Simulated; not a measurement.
**Strain and the band edges of HfO2**

Wanted: volume and shear deformation potentials of HfO2, with elastic constants from the same runs. The cell was relaxed beforehand at this level; its volume lies 0.5 % over that of the starting entry.

Program: an electronic-structure code. Level of theory: DFT PBEsol, scalar-relativistic, plane waves, PAW; PAW set soft_1. Results are calculated unless marked as measured.

**1. The structure**

Symmetry: P-42_1m, No. 113, tetragonal system. Conventional cell: a = 5.134 Å, b = 5.134 Å, c = 4.893 Å, α = 90.00°, β = 90.00°, γ = 90.00°. Hf has 7 O at 2.00 to 2.20 Å nearest. O has 4 Hf at 2.16 to 2.19 Å nearest. O has 4 Hf at 2.14 Å nearest. Nearest to O lie 3 Hf at 2.00 to 2.20 Å. Farther neighbours and most contacts between anions are not listed. That group holds within 0.01 Å; judged at 0.001 Å it is P2_12_12 (No. 18).

Coordinates:

```cif
data_structure
_symmetry_space_group_name_H-M 'P-42_1m'
_symmetry_Int_Tables_number 113
_cell_length_a 5.1337
_cell_length_b 5.1337
_cell_length_c 4.8928
_cell_angle_alpha 90.000
_cell_angle_beta 90.000
_cell_angle_gamma 90.000
_cell_volume 128.95
loop_
_atom_site_label
_atom_site_type_symbol
_atom_site_symmetry_multiplicity
_atom_site_Wyckoff_symbol
_atom_site_fract_x
_atom_site_fract_y
_atom_site_fract_z
_atom_site_occupancy
Hf1 Hf 4 e 0.78001 0.28001 0.72818 1
O1 O 2 c 0.00000 0.50000 0.42213 1
O2 O 2 b 0.00000 0.00000 0.50000 1
O3 O 4 e 0.82531 0.67469 0.89374 1
```

**2. Tight relaxation**

The runs that follow take small differences, which need a base closer to rest than an ordinary relaxation gives.

Contents of input.yaml:

```yaml
crystal:
  lattice:
    - [5.1318399643, 0.0, 0.0]
    - [0.0, 5.1355079832, 0.0]
    - [0.0, 0.0, 4.892763294]
  atoms:
    - { symbol: Hf, position: [0.2798438917, 0.2800127288, 0.728178263] }
    - { symbol: Hf, position: [0.7798438917, 0.2199872712, 0.271821737] }
    - { symbol: Hf, position: [0.7201561083, 0.7199872712, 0.728178263] }
    - { symbol: Hf, position: [0.2201561083, 0.7800127288, 0.271821737] }
    - { symbol: O, position: [0.5, 0.5, 0.4221309472] }
    - { symbol: O, position: [0.0, 0.0, 0.5778690528] }
    - { symbol: O, position: [0.5, 0.0, 0.5004305649] }
    - { symbol: O, position: [0.0, 0.5, 0.4995694351] }
    - { symbol: O, position: [0.324776106, 0.6743344907, 0.8937398009] }
    - { symbol: O, position: [0.824776106, 0.8256655093, 0.1062601991] }
    - { symbol: O, position: [0.675223894, 0.3256655093, 0.8937398009] }
    - { symbol: O, position: [0.175223894, 0.1743344907, 0.1062601991] }
kpoints:
  mp_grid: { grid: [4, 4, 4] }
hamiltonian:
  xc: pbesol
  pseudopotentials: { kind: paw, paw: { folder: soft_1 }, xc_functional: pbe }
scf:
  occupations: { method: fixed }
output:
  forces: true
  stress: true
  eigenvalues: true
basis:
  ecutwfc: 600.0
relax:
  adjacent_minimum: "off"
  f_tol: 0.001
  max_steps: 60
  cell: { stress_tol: 0.01 }
```

Run with:

```
$ dft run input.yaml --threads 8 --pin off --max-ram 16384MiB --backend cpu --events-out ev --progress --plain --runs-dir out
```

Numbers of over 12 decimals in the logs are rounded to 6 here.

The log of the run:

```text
Engine: dft, aarch64-unknown-linux-gnu
Pseudopotentials: kind: paw
Pseudopotential: Hf, paw, valence charge 26, recommended cutoff 420 eV (normal), soft_1/Hf.paw
Pseudopotential: O, paw, valence charge 6, recommended cutoff 420 eV (normal), soft_1/O.paw
Functional definition: PBEsol
  exchange = pbesol_x
  correlation = pbesol_c
Crystal: 12 atoms, lattice volume = 128.947 Å³
[...]
- { symbol: O, position: [0.5, 0.500000, 0.422127] }
    - { symbol: O, position: [0, 0, 0.577873] }
    - { symbol: O, position: [0.5, 0, 0.500428] }
    - { symbol: O, position: [0, 0.500000, 0.499572] }
    - { symbol: O, position: [0.324791, 0.674339, 0.893738] }
    - { symbol: O, position: [0.824791, 0.825661, 0.106262] }
    - { symbol: O, position: [0.675209, 0.325661, 0.893738] }
    - { symbol: O, position: [0.175209, 0.174339, 0.106262] }
[key lines of the parts left out:]
SCF converged after 5 iterations
Free energy (F): -66903.407625 eV
Fermi energy:    14.387527 eV
P = ⅓ Tr σ = -0.0008 GPa (-0.008 kbar)
```

The job ended after 26 s (8 threads of Arm Neoverse V1, shared host; peak memory 1.2 GiB).

Little changed from the start: no atom moved by 0.005 Å and no cell edge by 0.1 %.

A gap read on the k-mesh alone can miss the band edges.

This step gave:

```
free energy                         : -66903.4076 eV
pressure                            : -8.23e-4 GPa
energy per atom                     : -5575.2840 eV
volume per atom                     : 10.75 Å³/atom
VBM k                               : 0, 0, -0.5
CBM k                               : 0, 0, -0.5
gap on the ground-state mesh        : 3.697 eV
direct gap on the ground-state mesh : 3.697 eV
```

**3. Curvature at the band edges**

Central differences along 13 directions give the curvature at each extremum. Two step lengths are used, which the caption names.

Contents of input.yaml:

```yaml
crystal:
  lattice:
    - [5.1319864902, 0.0, 0.0]
    - [0.0, 5.135450207, 0.0]
    - [0.0, 0.0, 4.8927443787]
  atoms:
    - { symbol: Hf, position: [0.279838828, 0.2800112012, 0.7281716706] }
    - { symbol: Hf, position: [0.779838828, 0.2199887988, 0.2718283294] }
    - { symbol: Hf, position: [0.720161172, 0.7199887988, 0.7281716706] }
    - { symbol: Hf, position: [0.220161172, 0.7800112012, 0.2718283294] }
    - { symbol: O, position: [0.5, 0.5, 0.4221265368] }
    - { symbol: O, position: [0.0, 0.0, 0.5778734632] }
    - { symbol: O, position: [0.5, 0.0, 0.5004284616] }
    - { symbol: O, position: [0.0, 0.5, 0.4995715384] }
    - { symbol: O, position: [0.3247906308, 0.6743387127, 0.8937380673] }
    - { symbol: O, position: [0.8247906308, 0.8256612873, 0.1062619327] }
    - { symbol: O, position: [0.6752093692, 0.3256612873, 0.8937380673] }
    - { symbol: O, position: [0.1752093692, 0.1743387127, 0.1062619327] }
kpoints:
  mp_grid: { grid: [4, 4, 4] }
hamiltonian:
  xc: pbesol
  pseudopotentials: { kind: paw, paw: { folder: soft_1 }, xc_functional: pbe }
scf:
  occupations: { method: gaussian, width: 0.01 }
  n_extra_bands: 18
output:
  eigenvalues: true
  eigenstates:
    kpoints:
      - [0.0, 0.0, -0.5]
      - [0.006534248, 0.0, -0.5]
      - [0.0, 0.006538658, -0.5]
      - [0.0, 0.0, -0.493770364]
      - [0.004620411, 0.00462353, -0.5]
      - [0.004620411, -0.00462353, -0.5]
      - [0.004620411, 0.0, -0.495594982]
      - [0.004620411, 0.0, -0.504405018]
      [... 204 more points cut here ...]
basis:
  ecutwfc: 600.0
checkpoint:
  read: start.run
  write: ck
  compress: false
  write_wavefunctions: false
  write_every: 100000
```

The log of the run:

```text
Warning: checkpoint.read: basis.xc_grid differs: saved 2, current 1 (points along each axis for each point of the dense box; where the key is left out runs that use forces, runs that use the stress, dielectric runs by a finite field, finite-displacement phonons, runs of phonons.displacement_patterns under a GGA or a meta-GGA, phonons by method: dfpt, dielectric runs by the response, runs on support functions, runs on [...]
[...]
--- Band table (eV; the first three rows and the last of 27) ---
  k-point 0: bands = [... 72 lower, 13.2781, 14.2103, 14.2509, 14.2510, 18.3705, 18.8865, 19.3507, 19.8683, ... 14 higher]
  k-point 1: bands = [... 72 lower, 13.6018, 13.6035, 14.2542, 14.2560, 18.3884, 18.9656, 19.5877, 19.7287, ... 14 higher]
  k-point 2: bands = [... 72 lower, 13.6608, 13.6665, 14.3861, 14.3875, 18.0842, 19.1567, 19.8960, 19.8964, ... 14 higher]
  k-point 26: bands = [... 72 lower, 12.9129, 12.9129, 14.1644, 14.1644, 19.3090, 19.3090, 19.5561, 19.5561, ... 14 higher]
[key lines of the parts left out:]
SCF converged after 3 iterations
Free energy (F): -66903.407636 eV
Fermi energy:    16.235877 eV
```

Elapsed: 81 s, on 8 threads; peak memory 2.6 GiB.

Numbers from this step:

- gap: 3.697 eV
- least direct gap at the extrema: 3.697 eV

Principal masses from central differences at 0.008 and 0.03 1/Å; none where several bands meet, where no mass tensor could be fitted or where the gap at the point is too small for a parabola. Band extrema:

```csv
band,point,k1,k2,k3,valleys in the zone,degeneracy,E - E_VBM (eV),direct gap there (eV),m1 (m_e),m2 (m_e),m3 (m_e),DOS mass of one valley (m_e),conductivity mass (m_e),non-parabolicity (1/eV)
conduction,Z,0,0,-0.5,1,1,3.697,3.697,0.731,0.732,1.18,0.858,0.838,-
conduction,Γ,0,0,0,1,1,3.983,4.12,0.618,1.87,1.88,1.3,1.12,-
valence,Z,0,0,-0.5,1,2,0,3.697,-,-,-,-,-,-
valence,Γ,0,0,0,1,2,-0.1365,4.12,-,-,-,-,-,-
```

The refined gap is 3.697 eV, within a few meV of the value on the ground-state mesh. Spin–orbit coupling is left out, and with these heavy atoms it can move the edges and change the masses.

**4. Strained cell: uniform, +0.5 %**

Uniform scaling of the cell gives the volume potentials and the stiffness against it.

The cell differs from the one that the last finished run ended in (a 5.132 → 5.158 Å, b 5.135 → 5.161 Å, c 4.893 → 4.917 Å).

Edit input.yaml of step 3 so:

```diff
@@ -2,5 +2,5 @@
   lattice:
-    - [5.1319864902, 0.0, 0.0]
-    - [0.0, 5.135450207, 0.0]
-    - [0.0, 0.0, 4.8927443787]
+    - [5.1576464227, 0.0, 0.0]
+    - [0.0, 5.161127458, 0.0]
+    - [0.0, 0.0, 4.9172081005]
   atoms:
@@ -25,23 +25,15 @@
   occupations: { method: gaussian, width: 0.01 }
-  n_extra_bands: 18
+  n_extra_bands: 12
 output:
+  forces: true
+  stress: true
   eigenvalues: true
-  eigenstates:
-    kpoints:
-      - [0.0, 0.0, -0.5]
-      - [0.006534248, 0.0, -0.5]
-      - [0.0, 0.006538658, -0.5]
-      - [0.0, 0.0, -0.493770364]
-      - [0.004620411, 0.00462353, -0.5]
-      - [0.004620411, -0.00462353, -0.5]
-      - [0.004620411, 0.0, -0.495594982]
-      - [0.004620411, 0.0, -0.504405018]
-      [... 204 more points cut here ...]
+  eigenstates: { kpoints: [[0.0, 0.0, 0.5], [0.0, 0.0, 0.0], [0.0, 0.0, 0.5]] }
+  write_potential: true
+  volumetric_format: npy
 basis:
   ecutwfc: 600.0
-checkpoint:
-  read: start.run
-  write: ck
-  compress: false
-  write_wavefunctions: false
-  write_every: 100000
+relax:
+  adjacent_minimum: "off"
+  f_tol: 0.002
+  max_steps: 30
```

The log of the run:

```text
[...]
- { symbol: Hf, position: [0.219755, 0.780410, 0.271833] }
    - { symbol: O, position: [0.5, 0.5, 0.423818] }
    - { symbol: O, position: [0, 0, 0.576182] }
    - { symbol: O, position: [0.5, 0, 0.500412] }
    - { symbol: O, position: [0, 0.5, 0.499588] }
    - { symbol: O, position: [0.325656, 0.673460, 0.895574] }
    - { symbol: O, position: [0.825656, 0.826540, 0.104426] }
    - { symbol: O, position: [0.674344, 0.326540, 0.895574] }
    - { symbol: O, position: [0.174344, 0.173460, 0.104426] }
[key lines of the parts left out:]
SCF converged after 6 iterations
Free energy (F): -66903.387274 eV
Fermi energy:    15.949678 eV
P = ⅓ Tr σ = -3.3077 GPa (-33.077 kbar)
```

Elapsed: 51 s, on 8 threads; peak memory 1.2 GiB.

Step by step:

```csv
step,energy less that of the first step (eV),largest force component (eV/Å)
1,0.0000,0.0924
2,-0.0018,0.0689
3,-0.0030,0.0523
4,-0.0032,0.0063
5,-0.0032,0.0062
6,-0.0032,0.0017
```

The run keeps the 4 symmetry operations that it works with, so distortions that break them were not tested.

The atoms that moved most (Å):

```csv
atom,dx,dy,dz,length
O11,-0.004,0.005,0.009,0.011
O9,0.004,-0.005,0.009,0.011
O12,-0.004,-0.005,-0.009,0.011
O10,0.004,0.005,-0.009,0.011
O6,0.000,0.000,-0.008,0.008
O5,0.000,0.000,0.008,0.008
```

Final coordinates:

```xyz
12
Lattice="5.1576 0.0000 0.0000 0.0000 5.1611 0.0000 0.0000 0.0000 4.9172" Properties=species:S:1:pos:R:3 pbc="T T T"
Hf    1.4454    1.4472    3.5805
Hf    4.0242    1.1333    1.3367
Hf    3.7122    3.7139    3.5805
Hf    1.1334    4.0278    1.3367
O     2.5788    2.5806    2.0840
O     0.0000    0.0000    2.8332
O     2.5788    0.0000    2.4606
O     0.0000    2.5806    2.4566
O     1.6796    3.4758    4.4037
O     4.2584    4.2659    0.5135
O     3.4780    1.6853    4.4037
O     0.8992    0.8952    0.5135
```

From the run's Fermi level; bands 1 to 76 are filled. Levels at the listed points:

```csv
k1,k2,k3,band 74 (eV),band 75 (eV),band 76 (eV),band 77 (eV),band 78 (eV),band 79 (eV)
0,0,0.5,-2.572,-1.84,-1.838,1.838,2.879,3.594
0,0,0,-2.03,-1.97,-1.97,2.095,2.624,3.076
0,0,0.5,-2.572,-1.84,-1.838,1.838,2.879,3.594
```

The pressure is -3.31 GPa.

From the first step to the last the energy fell by 0.003 eV, and the largest move was 0.011 Å (O11 and 3 other atoms alike).

**5. Strained cell: uniform, -0.5 %**

The opposite sign, so that central differences cancel the even orders.

The cell differs from the one that the last finished run ended in (a 5.158 → 5.106 Å, b 5.161 → 5.110 Å, c 4.917 → 4.868 Å).

Edit input.yaml of step 4 so:

```diff
@@ -2,5 +2,5 @@
   lattice:
-    - [5.1576464227, 0.0, 0.0]
-    - [0.0, 5.161127458, 0.0]
-    - [0.0, 0.0, 4.9172081005]
+    - [5.1063265578, 0.0, 0.0]
+    - [0.0, 5.109772956, 0.0]
+    - [0.0, 0.0, 4.8682806568]
   atoms:
```

The log of the run:

```text
[...]
Crystal: 12 atoms, lattice volume = 127.024 Å³
Basis set: ecut = 600 eV, 4223 PW (Γ), exchange–correlation on 90×90×80 points (8 copies of the dense FFT grid, shifted against one another)
Bands: 88, of which v1, the nominal top of the filled ones, is band 76 counted from 1 (75 counted from 0)
Symmetry: 4 space group operations
[...]
- { symbol: O, position: [0.5, 0.5, 0.420536] }
    - { symbol: O, position: [-1.1204530065282904e-19, 0, 0.579464] }
    - { symbol: O, position: [0.5, 0, 0.500364] }
    - { symbol: O, position: [0, 0.5, 0.499636] }
    - { symbol: O, position: [0.323971, 0.675333, 0.891913] }
    - { symbol: O, position: [0.823971, 0.824667, 0.108087] }
    - { symbol: O, position: [0.676029, 0.324667, 0.891913] }
    - { symbol: O, position: [0.176029, 0.175333, 0.108087] }
[key lines of the parts left out:]
SCF converged after 6 iterations
Free energy (F): -66903.386594 eV
Fermi energy:    16.527304 eV
P = ⅓ Tr σ = 3.5523 GPa (35.523 kbar)
```

Run time: 48 s. Hardware: 8 threads; peak memory 1.2 GiB.

Step by step:

```csv
step,energy less that of the first step (eV),largest force component (eV/Å)
1,0.0000,0.0969
2,-0.0021,0.0642
3,-0.0031,0.0448
4,-0.0032,0.0055
5,-0.0032,0.0053
6,-0.0033,0.0015
```

Forces are held to the 4 operations that the run works with; a distortion that breaks them can't arise in this run.

The atoms that moved most (Å):

```csv
atom,dx,dy,dz,length
O10,-0.004,-0.005,0.009,0.011
O12,0.004,0.005,0.009,0.011
O9,-0.004,0.005,-0.009,0.011
O11,0.004,-0.005,-0.009,0.011
O6,0.000,0.000,0.008,0.008
O5,0.000,0.000,-0.008,0.008
```

Final coordinates:

```
Hf O
1.0
     5.10633    0.00000    0.00000
     0.00000    5.10977    0.00000
     0.00000    0.00000    4.86828
Hf O
4 8
Direct
  0.27950 0.27964 0.72820
  0.77950 0.22036 0.27180
  0.72050 0.72036 0.72820
  0.22050 0.77964 0.27180
  0.50000 0.50000 0.42054
  0.00000 0.00000 0.57946
  0.50000 0.00000 0.50036
  0.00000 0.50000 0.49964
  0.32397 0.67533 0.89191
  0.82397 0.82467 0.10809
  0.67603 0.32467 0.89191
  0.17603 0.17533 0.10809
```

From the run's Fermi level; bands 1 to 76 are filled. Levels at the listed points:

```csv
k1,k2,k3,band 74 (eV),band 75 (eV),band 76 (eV),band 77 (eV),band 78 (eV),band 79 (eV)
0,0,0.5,-2.567,-1.86,-1.859,1.859,2.96,3.727
0,0,0,-2.021,-2,-1.999,2.174,2.678,3.153
0,0,0.5,-2.567,-1.86,-1.859,1.859,2.96,3.727
```

The pressure is 3.55 GPa.

**6. Strained cell: along x, +0.5 %**

A stretch along x gives the potentials and stresses for that axis.

The cell differs from the one that the last finished run ended in (a 5.106 → 5.158 Å, b 5.110 → 5.135 Å, c 4.868 → 4.893 Å).

Edit input.yaml of step 5 so:

```diff
@@ -2,5 +2,5 @@
   lattice:
-    - [5.1063265578, 0.0, 0.0]
-    - [0.0, 5.109772956, 0.0]
-    - [0.0, 0.0, 4.8682806568]
+    - [5.1576464227, 0.0, 0.0]
+    - [0.0, 5.135450207, 0.0]
+    - [0.0, 0.0, 4.8927443787]
   atoms:
```

The log of the run:

```text
[...]
Crystal: 12 atoms, lattice volume = 129.593 Å³
Basis set: ecut = 600 eV, 4323 PW (Γ), exchange–correlation on 90×90×80 points (8 copies of the dense FFT grid, shifted against one another)
Bands: 88, of which v1, the nominal top of the filled ones, is band 76 counted from 1 (75 counted from 0)
Symmetry: 4 space group operations
[...]
- { symbol: Hf, position: [0.219426, 0.779695, 0.272025] }
    - { symbol: O, position: [0.5, 0.5, 0.422330] }
    - { symbol: O, position: [0, 0.0, 0.577670] }
    - { symbol: O, position: [0.5, 0.0, 0.497794] }
    - { symbol: O, position: [0, 0.5, 0.502206] }
    - { symbol: O, position: [0.327899, 0.676683, 0.894253] }
    - { symbol: O, position: [0.827899, 0.823317, 0.105747] }
    - { symbol: O, position: [0.672101, 0.323317, 0.894253] }
    - { symbol: O, position: [0.172101, 0.176683, 0.105747] }
[key lines of the parts left out:]
SCF converged after 7 iterations
Free energy (F): -66903.405102 eV
Fermi energy:    16.135843 eV
P = ⅓ Tr σ = -1.1027 GPa (-11.027 kbar)
```

Elapsed: 43 s, on 8 threads; peak memory 1.2 GiB; 5.5 min of CPU time.

The steps of the relaxation:

```csv
step,energy less that of the first step (eV),largest force component (eV/Å)
1,0.0000,0.0334
2,-0.0002,0.0369
3,-0.0005,0.0147
4,-0.0010,0.0084
5,-0.0013,0.0008
```

Forces are held to the 4 operations that the run works with; a distortion that breaks them can't arise in this run.

The atoms that moved most (Å):

```csv
atom,dx,dy,dz,length
O11,-0.016,-0.012,0.003,0.020
O10,0.016,-0.012,-0.003,0.020
O12,-0.016,0.012,-0.003,0.020
O9,0.016,0.012,0.003,0.020
O7,0.000,0.000,-0.013,0.013
O8,0.000,0.000,0.013,0.013
```

The relaxed structure:

```xyz
12
Lattice="5.1576 0.0000 0.0000 0.0000 5.1355 0.0000 0.0000 0.0000 4.8927" Properties=species:S:1:pos:R:3 pbc="T T T"
Hf    1.4471    1.4364    3.5618
Hf    4.0259    1.1314    1.3310
Hf    3.7105    3.6991    3.5618
Hf    1.1317    4.0041    1.3310
O     2.5788    2.5677    2.0664
O     0.0000    0.0000    2.8264
O     2.5788    0.0000    2.4356
O     0.0000    2.5677    2.4572
O     1.6912    3.4751    4.3754
O     4.2700    4.2281    0.5174
O     3.4665    1.6604    4.3754
O     0.8876    0.9073    0.5174
```

From the run's Fermi level; bands 1 to 76 are filled. Levels at the listed points:

```csv
k1,k2,k3,band 74 (eV),band 75 (eV),band 76 (eV),band 77 (eV),band 78 (eV),band 79 (eV)
0,0,0.5,-2.558,-1.846,-1.841,1.841,2.915,3.626
0,0,0,-2.014,-1.984,-1.978,2.133,2.644,3.107
0,0,0.5,-2.558,-1.846,-1.841,1.841,2.915,3.626
```

**7. Strained cell: along x, -0.5 %**

The opposite sign, so that central differences cancel the even orders.

The cell differs from the one that the last finished run ended in (a 5.158 → 5.106 Å).

Edit input.yaml of step 6 so:

```diff
@@ -2,3 +2,3 @@
   lattice:
-    - [5.1576464227, 0.0, 0.0]
+    - [5.1063265578, 0.0, 0.0]
     - [0.0, 5.135450207, 0.0]
```

The log of the run:

```text
[...]
Crystal: 12 atoms, lattice volume = 128.304 Å³
Basis set: ecut = 600 eV, 4283 PW (Γ), exchange–correlation on 90×90×80 points (8 copies of the dense FFT grid, shifted against one another)
Bands: 88, of which v1, the nominal top of the filled ones, is band 76 counted from 1 (75 counted from 0)
Symmetry: 4 space group operations
[...]
- { symbol: O, position: [0.500000, 0.5, 0.422002] }
    - { symbol: O, position: [0, 0, 0.577998] }
    - { symbol: O, position: [0.500000, 0, 0.502905] }
    - { symbol: O, position: [1.7685315024533297e-19, 0.5, 0.497095] }
    - { symbol: O, position: [0.321793, 0.672235, 0.893231] }
    - { symbol: O, position: [0.821793, 0.827765, 0.106769] }
    - { symbol: O, position: [0.678207, 0.327765, 0.893231] }
    - { symbol: O, position: [0.178207, 0.172235, 0.106769] }
[key lines of the parts left out:]
SCF converged after 2 iterations
Free energy (F): -66903.405086 eV
Fermi energy:    16.339636 eV
P = ⅓ Tr σ = 1.1227 GPa (11.227 kbar)
```

It took 49 s on 8 threads; peak memory 1.2 GiB.

Step by step:

```csv
step,energy less that of the first step (eV),largest force component (eV/Å)
1,0.0000,0.0365
2,-0.0003,0.0365
3,-0.0006,0.0151
4,-0.0012,0.0080
5,-0.0013,0.0010
6,-0.0013,0.0010
```

The run keeps the 4 symmetry operations that it works with, so distortions that break them were not tested.

The atoms that moved most (Å):

```csv
atom,dx,dy,dz,length
O12,0.015,-0.011,0.002,0.019
O9,-0.015,-0.011,-0.002,0.019
O10,-0.015,0.011,0.002,0.019
O11,0.015,0.011,-0.002,0.019
O7,0.000,0.000,0.012,0.012
O8,0.000,0.000,-0.012,0.012
```

The relaxed structure:

```
Hf O
1.0
     5.10633    0.00000    0.00000
     0.00000    5.13545    0.00000
     0.00000    0.00000    4.89274
Hf O
4 8
Direct
  0.27907 0.28024 0.72837
  0.77907 0.21976 0.27163
  0.72093 0.71976 0.72837
  0.22093 0.78024 0.27163
  0.50000 0.50000 0.42200
  0.00000 0.00000 0.57800
  0.50000 0.00000 0.50291
  0.00000 0.50000 0.49709
  0.32179 0.67224 0.89323
  0.82179 0.82776 0.10677
  0.67821 0.32776 0.89323
  0.17821 0.17224 0.10677
```

From the run's Fermi level; bands 1 to 76 are filled. Levels at the listed points:

```csv
k1,k2,k3,band 74 (eV),band 75 (eV),band 76 (eV),band 77 (eV),band 78 (eV),band 79 (eV)
0,0,0.5,-2.548,-1.864,-1.856,1.856,2.925,3.676
0,0,0,-2.042,-1.998,-1.99,2.134,2.661,3.122
0,0,0.5,-2.548,-1.864,-1.856,1.856,2.925,3.676
```

From the first step to the last the energy fell by 0.001 eV, and the largest move was 0.019 Å (O12 and 3 other atoms alike).

(Continued in part 2 of 2.)

[Launcher and loader lines and one remark on files are left out of these logs.]

[Logs are printed without paths, hosts, clocks, repeated set-up lines and the standing remarks that a program may print on its own settings, such as how far it seeks lower states.]

[Hosts, paths, dates, database ids (printed as entryN), source tags and the programs' standing remarks are cut or masked in the printed files.]
